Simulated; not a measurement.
# Si_O in ZrO2 (P2_1/c), charge −2, part 2 of 2

One charge state (−2) of a substitutional impurity in ZrO2 (P2_1/c), run in a cell of 96 host atoms with 1 O taken out and 1 Si put in.

Plane-wave PAW DFT, r2SCAN and PBEsol; relaxation and single points of a defect supercell at fixed charge in a uniform background.

So far: Starting point; Relaxing the atoms, r2SCAN.

**3. Single point**

Level of this step: plane-wave PAW DFT, r2SCAN; single point of a charged defect supercell on the structure relaxed with r2SCAN; PAW set soft_1.

Defect states can disperse in a cell of this size, so the energy is taken again at a 2×2×2 shifted mesh, on the relaxed structure. This run also reports how far each state near the gap is spread.

The sampling is now a 2×2×2 shifted mesh.

Input file qm2.point/input.yaml:

```yaml
crystal:
  checkpoint: "../qm2.relax.run"
  host: checkpoint
total_charge: -2
basis:
  ecutwfc: 500
  xc_grid: 2
hamiltonian:
  xc: r2scan
  pseudopotentials: { kind: paw, paw: { folder: soft_1 } }
kpoints:
  mp_grid: { grid: [2, 2, 2], shift: [0.5, 0.5, 0.5] }
scf:
  occupations: { method: fermi_dirac, width: 0.01 }
  max_iter: 60
output:
  forces: true
  eigenvalues: true
  charged_corrections:
    epsilon: [[5.41, 0.0, 0.17], [0.0, 5.46, 0.0], [0.17, 0.0, 5.06]]
    static_epsilon: [[24.57, 0.0, 1.56], [0.0, 22.75, 0.0], [1.56, 0.0, 17.9]]
    defect_position: [0.465398, 0.416844, 0.577988]
  eigenstates: { localisation: true }
  populations: true
  band_densities: [{ bands: [v1, v1] }, { bands: [c1, c1] }]
  write_density: true
  write_potential: true
  volumetric_format: npy
  elf: true
checkpoint:
  read: "../qm2.relax.run"
  write: "../qm2.point.run"
  compress: false
  write_wavefunctions: false
  write_every: 100000
```

Launch:

```
> dft run input.yaml --threads 4 --pin off --max-ram 15073MiB --backend cpu --events-out ev --progress --plain --runs-dir out
```

Numbers of over 12 decimals in the logs are rounded to 6 here.

What it wrote:

```text
[...]
crystal.checkpoint: the structure is that of <dir>, a `relax` run, at its step 13: its result, under r2scan at a charge of -2 e; 96 atoms read, 0 with a starting moment; crystal.structure_sha256 for this input is
[...]
Crystal: 96 atoms, lattice volume = 1132.759 Å³
Basis set: ecut = 500 eV, 28759 PW (Γ), exchange–correlation on 160×160×160 points (8 copies of the dense FFT grid, shifted against one another)
Bands: 480, of which v1, the nominal top of the filled ones, is band 384 counted from 1 (383 counted from 0)
Symmetry: 1 space group operations
[...]
k-points: 4 of 8 (time reversal used)
[...]
Stability of the state it starts from, as read at its close in the unpolarized treatment: not read negative (Ritz values of 1 − χ₀K, real part plus size of imaginary part, from 0.99 to 1.3, by its mixing steps under no symmetry)
[...]
SCF iter   5: F=-170859.886995 eV  HF=-170859.886995 eV  |F-HF|=6.55e-9  |Δ(HF+E_count)|=   3.84e-8  Δρ=1.44e-6  dr2=2.56e-8  dr2_τ=3.20e-9  ethr=1.30e-11  ⟨swp⟩=10.5  Hψ=11342  notcnv=0
SCF 1 converged in 5 iterations: F = -170859.886995 eV  dr2 = 2.56e-8
[...]
SCF converged after 5 iterations
Free energy (F): -170859.886995 eV
[...]
Internal energy: -170859.886995 eV  (E = F + TS)
E sigma→0 (E₀):  -170859.886995 eV
Fermi energy:    13.643646 eV
[...]
--- Forces (eV/Å), atoms counted from 1 ---
  atom   1  Zr     0.00386594     0.00439086    -0.00702314
  atom   2  Zr    -0.00869141     0.00521652     0.00710663
  [... 7 atoms left out ...]
  atom  10  O      0.00244424     0.00052371    -0.00051015
  atom  11  O      0.00458344    -0.00437396    -0.00490290
  [... 2 atoms left out ...]
  atom  14  Zr    -0.00013662     0.01053147     0.00146184
  [... 9 atoms left out ...]
  atom  24  Si     0.01180646     0.01280529    -0.00628215
  [... 33 atoms left out ...]
  atom  58  O     -0.00196247    -0.00371880    -0.00314128
  [... 7 atoms left out ...]
  atom  66  O      0.00434555     0.00566166    -0.00178068
  [... 1 atom left out ...]
  atom  68  O     -0.00615726    -0.00346589     0.00469589
  [... 8 atoms left out ...]
  atom  77  O      0.00223681    -0.00014196    -0.00490880
  [... 10 atoms left out ...]
  atom  88  Zr     0.00336305    -0.00008323     0.00201241
  [... 8 atoms left out ...]
  max |Σ_I F_I| component: 1.14e-3 eV/Å
[...]
F Makov-Payne    = n/a  (the rows are of the electrons' constant alone; dft place-levels tells what screens the charge)
[...]
--- Band table (eV) ---
[...]
[... further k-points left out ...]
--- Löwdin populations: 96 sites ---
  site symbol       q [e]
     0     Zr     10.6256
     1     Zr     10.4668
  [... 7 atoms left out ...]
     9      O      6.7416
    10      O      6.7126
  [... 2 atoms left out ...]
    13     Zr     10.6967
  [... 9 atoms left out ...]
    23     Si      4.6364
  [... 33 atoms left out ...]
    57      O      6.7525
  [... 7 atoms left out ...]
    65      O      6.7110
  [... 1 atom left out ...]
    67      O      6.7448
  [... 8 atoms left out ...]
    76      O      6.7053
  [... 10 atoms left out ...]
    87     Zr     10.7421
  [... 8 atoms left out ...]
  spilling = 0.004219 (of n_electrons = 768.000000)
--- Band densities, each state counted as filled ---
  window                                       electrons  max residual (eV)  cut levels
  bands: [v1, v1]                               2.000000             1.8e-9           0
  bands: [c1, c1]                               2.000000             8.8e-5           0
```

Elapsed: 4.3 min, on 4 threads of Arm Neoverse V2, shared host; peak memory 11 GiB.

In the SCF lines HF is the Harris–Foulkes energy and dr2 the Hartree energy of the density residual, in eV; the loop may stop once dr2 is under the threshold and the program's other checks hold. Hψ counts applications of the Hamiltonian.

Under r2SCAN at a 2×2×2 shifted mesh the largest force component on this structure is 0.02 eV/Å.

From eigenstates.tsv, first k-point; energies on the run's zero. The participation number counts the atoms that a state is spread over, of 96; bands count from 0.

```tsv
spin	band	energy (eV)	occupation	participation	largest share on	share
both	378	9.862	2.00	34.4	O42	0.07
both	379	9.943	2.00	20.1	O48	0.11
both	380	10.030	2.00	18.6	O42	0.12
both	381	12.083	2.00	6.2	Si24	0.36
both	382	12.615	2.00	5.8	Si24	0.37
both	383	12.927	2.00	6.3	Si24	0.36
both	384	14.364	0.00	58.1	Zr88	0.04
both	385	14.442	0.00	44.8	Zr38	0.07
both	386	14.582	0.00	41.0	Zr14	0.06
both	387	14.646	0.00	46.5	Zr37	0.05
both	388	14.671	0.00	54.9	Zr62	0.04
```

Under r2SCAN at the first k-point of a 2×2×2 shifted mesh, the highest filled state is spread over 6 of 96 atoms, and the lowest empty one, 1.44 eV above it, is spread over 58 of 96 atoms.

Valence electrons by atom (Löwdin), nearest atoms first, with the excess over far atoms of the same element, which can also hold differences between inequivalent host sites (the log counts sites from 0):

```tsv
atom	distance from the centre (Å)	electrons	excess
Si24	1.09	4.636	-
Zr1	2.17	10.626	0.152
Zr88	2.25	10.742	0.268
Zr14	2.26	10.697	0.223
O77	2.61	6.705	-0.027
O10	2.64	6.742	0.009
O11	2.77	6.713	-0.020
O66	2.78	6.711	-0.022
```

Smooth density of the highest filled band in the bc plane at fractional x = 0.465, through the centre, with atoms of O and Si within 0.45 Å of it.

Ten steps, logarithmic in the rise over the least value, from '_' (0.00 Å⁻³) to '@' (0.16 Å⁻³), each cell a mean:
```
____________..::::..______________________________________
__________..::====::____....______________________________
__________..--**##++==::....______________________________
____________..--**@@##--______________________....________
______________..==**==..----::________________..__________
________________..::==******==....::....__________________
______..________--**##%%@@%%++::--====::__..::____________
____......__....++##@@@@@@%%++++****++==..::==::__________
____....______::++%%@@@@@@##++**%%##**==..--==--____::::..
______________::++**##%%##++++##%%##**==....--::....----..
______________..--++****==::++####**++::____....__..::::__
________________::------::..==++++==--..____________....__
__________________..::::::....::::..______________________
______________________..----..____________________________
______________..--++--__..::..____________________________
______________..--**==__________________________..________
________________..++==..____....__________________________
________________::----..__________________________________
________________......____________________________________
__________________________________________________________
__________________________________________________________
________________________..________________________________
______________________..::________________________________
______________..__________________________________________
```
Columns run along b (10.5 Å), rows up along c (10.7 Å). Atoms in or near the plane, at fractional coordinates: O at (0.33, 0.33), O at (0.42, 0.08), O at (0.30, 0.86), Si at (0.48, 0.65), O at (0.83, 0.33), O at (0.92, 0.08), O at (0.82, 0.83), O at (0.92, 0.58).

Smooth density of the lowest empty band in the bc plane at fractional x = 0.465, through the centre, with atoms of O and Si within 0.45 Å of it.

Ten steps, logarithmic in the rise over the least value, from '_' (0.03 × 1e-3 Å⁻³) to '@' (9.78 × 1e-3 Å⁻³), each cell a mean:
```
::++++==::____________..--==--::======--::::::::::..==**++
++==++==..____..----..::++##**====++==::__________::**%%%%
**::--::____..--++**==--**####==--==--__......::====##@@@@
**::________..--**##==--++****==......--------**##**##%%%%
==::..........::====::::==++++==----==++++====##**==++****
::....::----::..::::__..--========++**##**++::==--..::----
____..--++++::==++==::..--------++**##%%%%##++++--::......
..__..--++++--**##**==::::------==**##%%@@%%##**==::____..
--::..::--::--######++======++==--==**##**++####==..==++==
==--::..____--**##****++========--::--==++##@@%%++--++**++
::----::____--++++****++++==----------==**##%%##++::++**::
__------....::--==++++****++------======++****++==..--++--
----++==::__....::--==****##++--==++==----------::__==****
**--++==::________..::==##%%##==++++==::__......__..++%%%%
##------__..----==++++--**####--====::__..::--==::::++%%@@
**--____..--====++####++**##**==::..__::====++##**==++####
==::....--====--==**++==++++++==::__..--======++**==--++++
::....--==++==::==++==::--------....--====--..----::..::--
____..==++**====****--__..........::==++==::==++==........
....__==****==##@@%%++____________..==++==++%%%%++..______
----::..======%%@@%%++::--------::__::--::**@@%%**----::::
++++==..____==##%%##++++****++==--..____--**%%%%**++**++==
==++++--....--++**++--++**========--::::--++****++==****==
--++++==::__..::--::..::--....--====--::--======--::--==..
```
Columns run along b (10.5 Å), rows up along c (10.7 Å). Atoms in or near the plane, at fractional coordinates: O at (0.33, 0.33), O at (0.42, 0.08), O at (0.30, 0.86), Si at (0.48, 0.65), O at (0.83, 0.33), O at (0.92, 0.08), O at (0.82, 0.83), O at (0.92, 0.58).

Valence density in the bc plane at fractional x = 0.465, through the centre, with atoms of O and Si within 0.45 Å of it. It is the smooth field of the valence electrons, not physical close to the nuclei.

Ten steps, logarithmic in the rise over the least value, from '_' (0.0 e/Å³) to '@' (7.1 e/Å³), each cell a mean:
```
------::..____..::::::::::----------::..________..::::----
==++++==::..::==++++==--::--====++++==::....::----::::--==
==++++==::..--**%%%%##==----====++++==::..::++####++----==
------::....==##@@@@##==::::--------::....==##@@@@##==::::
............--++****++--::::::::......__..==**@@@@##==::..
______....::::------::::::----::::..____..--==****==::..__
____..::--==----::::::------------::....::--------::....__
..__..--++**++==::::::--------------::::==++++--::::----::
--..::--++**++--::::----==------==--::--==++++==--++####++
==::..::------::....::----======--::::::--------==##@@@@##
==::..........____....::--------::..............--**%%@@##
--::....____________....::::--::::....__________::==++**==
----==--::________........::--------::..________..::::----
==++**++--..__..::----::::--====++++--..__..::------::----
==++++++--....--++####++----====++++--::..::==**##**==----
::------::..::==%%@@@@##==::::------::....--**@@@@%%++--::
__..........::==##@@%%**--............__..--**%%@@##++::..
______......::--==++++==::__________....::::==++**==--..__
____..::--==--------::::..________..------------::::..____
..__..--++++++==--::::------..__..::==++++====--::::----::
::..::--++++++==----==**##**==::..::==++++==------++####++
--....::------::::--**%%@@%%**--....::------::::++##@@@@##
--..__............::++%%@@%%++--..__..........::==##@@@@**
::......__________..--++**++--::......________..::==****==
```
Columns run along b (10.5 Å), rows up along c (10.7 Å). Atoms in or near the plane, at fractional coordinates: O at (0.33, 0.33), O at (0.42, 0.08), O at (0.30, 0.86), Si at (0.48, 0.65), O at (0.83, 0.33), O at (0.92, 0.08), O at (0.82, 0.83), O at (0.92, 0.58).

**4. Single point on the relaxed structure, PBEsol**

PBEsol on the same structure is run to see how far the result rests on the functional, though not on the errors that semilocal functionals share; the sampling changes too, to one point at (¼, ¼, ¼), so differences hold both changes.

The sampling is now one point at (¼, ¼, ¼).

Input file qm2.pbesol/input.yaml:

```yaml
crystal:
  checkpoint: "../qm2.relax.run"
  host: checkpoint
total_charge: -2
basis:
  ecutwfc: 420
  xc_grid: 2
hamiltonian:
  xc: pbesol
  pseudopotentials: { kind: paw, paw: { folder: soft_1 }, xc_functional: pbe }
kpoints:
  mp_grid: { grid: [1, 1, 1], shift: [0.25, 0.25, 0.25] }
scf:
  occupations: { method: fermi_dirac, width: 0.01 }
  max_iter: 60
output:
  forces: true
  eigenvalues: true
  charged_corrections:
    epsilon: [[5.41, 0.0, 0.17], [0.0, 5.46, 0.0], [0.17, 0.0, 5.06]]
    static_epsilon: [[24.57, 0.0, 1.56], [0.0, 22.75, 0.0], [1.56, 0.0, 17.9]]
    defect_position: [0.465398, 0.416844, 0.577988]
checkpoint:
  write: "../qm2.pbesol.run"
  compress: false
  write_wavefunctions: false
  write_every: 100000
```

What it wrote:

```text
[...]
Crystal: 96 atoms, lattice volume = 1132.759 Å³
Basis set: ecut = 420 eV, 22157 PW (Γ), exchange–correlation on 144×144×144 points (8 copies of the dense FFT grid, shifted against one another)
Bands: 480, of which v1, the nominal top of the filled ones, is band 384 counted from 1 (383 counted from 0)
Symmetry: 1 space group operations
[...]
k-points: 1
[...]
SCF iter   1: F=—  HF=-168223.522967 eV  |F-HF|=—  |Δ(HF+E_count)|=         —  Δρ=5.37e-2  dr2=6.51e1  ethr=3.10e-3  ⟨swp⟩=6.0  Hψ=1731  notcnv=0  defer=83
[...]
SCF iter   4: F=—  HF=-168212.503479 eV  |F-HF|=—  |Δ(HF+E_count)|=   3.06e-2  Δρ=2.27e-3  dr2=6.46e-2  ethr=5.86e-5  ⟨swp⟩=3.0  Hψ=788  notcnv=0  defer=53
[...]
Internal energy: -168212.517096 eV  (E = F + TS)
E sigma→0 (E₀):  -168212.517096 eV
Fermi energy:    13.436045 eV
[...]
--- Forces (eV/Å), atoms counted from 1 ---
  atom   1  Zr    -0.04211522    -0.03878159    -0.10757297
  atom   2  Zr    -0.05715390     0.05588512     0.00562133
  [... 7 atoms left out ...]
  atom  10  O      0.07913937     0.03069870     0.02519299
  atom  11  O      0.00231191     0.02260853    -0.03927698
  [... 2 atoms left out ...]
  atom  14  Zr    -0.12286797    -0.04731830     0.05917996
  [... 9 atoms left out ...]
  atom  24  Si    -0.16679572     0.17441466     0.09668564
  [... 33 atoms left out ...]
  atom  58  O      0.01926724     0.00775535     0.00749663
  [... 7 atoms left out ...]
  atom  66  O     -0.04158320     0.01820957     0.03229332
  [... 1 atom left out ...]
  atom  68  O     -0.00827810     0.02284375    -0.01162399
  [... 8 atoms left out ...]
  atom  77  O     -0.05872664    -0.03652581     0.06397776
  [... 10 atoms left out ...]
  atom  88  Zr     0.13545094     0.09356755    -0.05596735
  [... 8 atoms left out ...]
  max |Σ_I F_I| component: 6.50e-5 eV/Å
[...]
--- Band table (eV) ---
[...]
[key lines of the parts left out:]
SCF converged after 10 iterations
Free energy (F): -168212.517096 eV
```

Run time: 43 s. Hardware: 4 threads; peak memory 2.8 GiB.

Under PBEsol at one point at (¼, ¼, ¼) the largest force component on this structure is 0.17 eV/Å, so it isn't at rest in these settings. Filled and empty levels lie 1.16 eV apart, against 1.44 eV under r2SCAN at the same k-points.

From the caveats of place-levels on the r2SCAN run of this state at a 2×2×2 shifted mesh, each cut to its opening words:

- charge −2: it parts from the run that its charge is read beside by 2 carriers, of which the mean alone is read, by its potential at epsilon [[5.41, 0, 0.17], [0, 5.46, [...]
- charge −2: its alignment with the host at atomic sites is doubtful: the mean over the far sites moves by +0.0687 eV from their farther parts to their nearer, more than [...]
- charge −2: the far atoms show a dipole or second moment of the defect's charge, for which the correction takes or leaves out 0.239 eV: further moments aren't read, and [...]

**5. Outcome**

```
charge                                                                 : −2
total moment                                                           : none, the run has no spin polarisation
energy gained in the first finished relaxation of this state as set up : 8.00 eV, from the randomly displaced start
largest displacement from the ideal sites (r2SCAN)                     : 1.09 Å
neighbours of Si24 (r2SCAN)                                            : Zr 2.45, Zr 2.49, Zr 2.67, O 2.72, O 2.77, Zr 2.77, O 2.77 Å
correction by place-levels, image charge and alignment (r2SCAN)        : 0.04 eV
move of Si24 off its site                                              : 1.09 Å
highest filled state at the first k-point                              : spread over 6 of 96 atoms
lowest empty state at the first k-point                                : 1.44 eV above it, spread over 58 of 96 atoms
```

In words: At charge −2 the cell relaxes by 8.00 eV from its start (a figure that depends in part on that start) in its first finished relaxation; after the last one (r2SCAN) atoms stand up to 1.09 Å from the ideal sites; at the first k-point the highest filled state is spread over 6 of 96 atoms and the lowest empty one lies 1.44 eV above it. place-levels (r2SCAN) holds charge −2 at 0 μB, and puts (−1/−2) at 3.58 eV (no change of the lowest state) above the valence top, with a gap of 4.16 eV. The energy fell by 7.998 eV from the randomly displaced start; against the sites as typed, Si24 ends farthest off, by 1.09 Å, once the mean shift is taken out. Si24 ends 1.09 Å from where it was put, so the defect's name tells the start alone. Against a neutral run at the same places, place-levels reads the difference in charge as narrow (1.46 Å where it is widest against the cell, wide from 1.81 Å); the carrier so read can be that of either run. Keep in mind: r2SCAN makes the gap too small and tends to spread out bound carriers.

[Logs are printed without paths, hosts, clocks, repeated set-up lines and the standing remarks that a program may print on its own settings, such as how far it seeks lower states.]

[Hosts, paths, dates, database ids (printed as entryN), source tags and the programs' standing remarks are cut or masked in the printed files.]

[A defect's name tells the site on which it was built; relaxed atoms can leave that site.]

[For some hosts the program warned that the k-mesh of the response run may be too coarse for force constants and the static dielectric constant; such warnings are not shown here.]
